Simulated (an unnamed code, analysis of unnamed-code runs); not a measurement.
### K3Ni2F7 (I4/mmm): does an added hole stay on F?

The cell holds 48 atoms: 12 K, 8 Ni and 28 F. Cell: a = 8.039 Å, b = 8.039 Å, c = 10.854 Å, α = 100.7°, β = 100.7°, γ = 90.0°. It derives from K3Ni2F7 (space group I4/mmm). Nearest the centre at fractional (0.428, 0.553, 0.714): F12 at 1.38 Å, Ni5 at 1.42 Å, F19 at 1.43 Å, K13 at 2.43 Å, K37 at 2.43 Å, F8 at 2.46 Å, F32 at 2.47 Å, F42 at 3.15 Å. The cell carries charge +1.

```
method                                 : plane-wave PAW DFT, PBEsol+U; relaxation of all atoms of a supercell at fixed charge in a uniform background; PAW set soft_1 (and 2 further levels or steps)
program                                : the unnamed code and analysis of the unnamed code runs 0.2.0
settings of one run                    : cutoff 420 eV, 1×1×1 k-mesh, smearing width 0.01 eV, sites (11, 18), host order antiferromagnetic in the unit cell, high spin, PAW set soft 1, cell from the host's, relaxed in a run of its own, Hubbard terms Ni d U_eff 5 eV; F p U_eff 5 eV
cost                                   : 2 runs, 86 s in all on 8 threads of Arm Neoverse V2, shared host (the runs of this entry)
notes                                  : The cell carries charge +1 in a uniform background. The run is spin-polarised, with a total moment of 1.00 μB a cell (absolute 15.64). One k-point samples the zone, so gaps and level spacings can miss the band edges. What this leaves open: sampling at the zone centre alone can move energies of charged and open-shell states by tenths of an eV or more in cells of this size; the images are only 8.0 Å apart; gap and trapping depend on the U chosen (Ni d 5.0 eV, F p 5.0 eV).
carrier trapped on the chosen site     : no
size of the moment change on that site : 0.01 μB
```

With PBEsol+U (5 eV) (Ni d 5.0 eV, F p 5.0 eV) the hole does not stay on the chosen F atom: it is spread over about 14 atoms in effect, so no hop between such sites was computed. The magnetic order was assumed and need not be the ground state; parallel spins on neighbours help a carrier to spread. The search for lower electronic states was switched off. Another U, a hybrid or another start may give another answer.

**An added electron started on Cr in NaCr3O8 (C2/m)**

The cell holds 48 atoms: 4 Na, 12 Cr and 32 O. Cell: a = 8.790 Å, b = 10.966 Å, c = 10.120 Å, α = 49.1°, β = 70.3°, γ = 60.4°. It derives from NaCr3O8 (space group C2/m). Nearest the centre at fractional (0.396, 0.716, 0.354): O45 at 0.75 Å, Cr8 at 1.67 Å, Cr13 at 1.68 Å, O18 at 2.19 Å, O21 at 2.24 Å, O41 at 2.36 Å, O36 at 2.81 Å, O33 at 2.85 Å. The cell carries charge −1.

```
method                                 : plane-wave PAW DFT, PBEsol+U; relaxation of all atoms of a supercell at fixed charge in a uniform background; PAW set soft_1 (and 2 further levels or steps)
program                                : the unnamed code and analysis of the unnamed code runs 0.2.0
settings of one run                    : cutoff 420 eV, 1×1×1 k-mesh, smearing width 0.01 eV, sites (7, 12), host order ferromagnetic, high spin, PAW set soft 1, cell from the host's, relaxed in a run of its own, Hubbard terms Cr d U_eff 4.5 eV
cost                                   : 2 runs, 91 s in all on 8 threads of Arm Neoverse V2, shared host (the runs of this entry)
notes                                  : The cell carries charge −1 in a uniform background. The run is spin-polarised, with a total moment of 13.00 μB a cell (absolute 17.44). One k-point samples the zone, so gaps and level spacings can miss the band edges. Limits: sampling at the zone centre alone can move energies of charged and open-shell states by tenths of an eV or more in cells of this size; the images are only 8.8 Å apart; gap and trapping depend on the U chosen (Cr d 4.5 eV).
carrier trapped on the chosen site     : no
size of the moment change on that site : 0.02 μB
```

With PBEsol+U (4.5 eV) (Cr d 4.5 eV) the electron does not stay on the chosen Cr atom: it is spread over about 10 atoms in effect, so no hop between such sites was computed. The magnetic order was assumed and need not be the ground state; parallel spins on neighbours help a carrier to spread. The search for lower electronic states was switched off. Another U, a hybrid or another start may give another answer.

[Logs are printed without paths, hosts, clocks, repeated set-up lines and the standing remarks that a program may print on its own settings, such as how far it seeks lower states.]

[Hosts, paths, dates, database ids (printed as entryN), source tags and the programs' standing remarks are cut or masked in the printed files.]
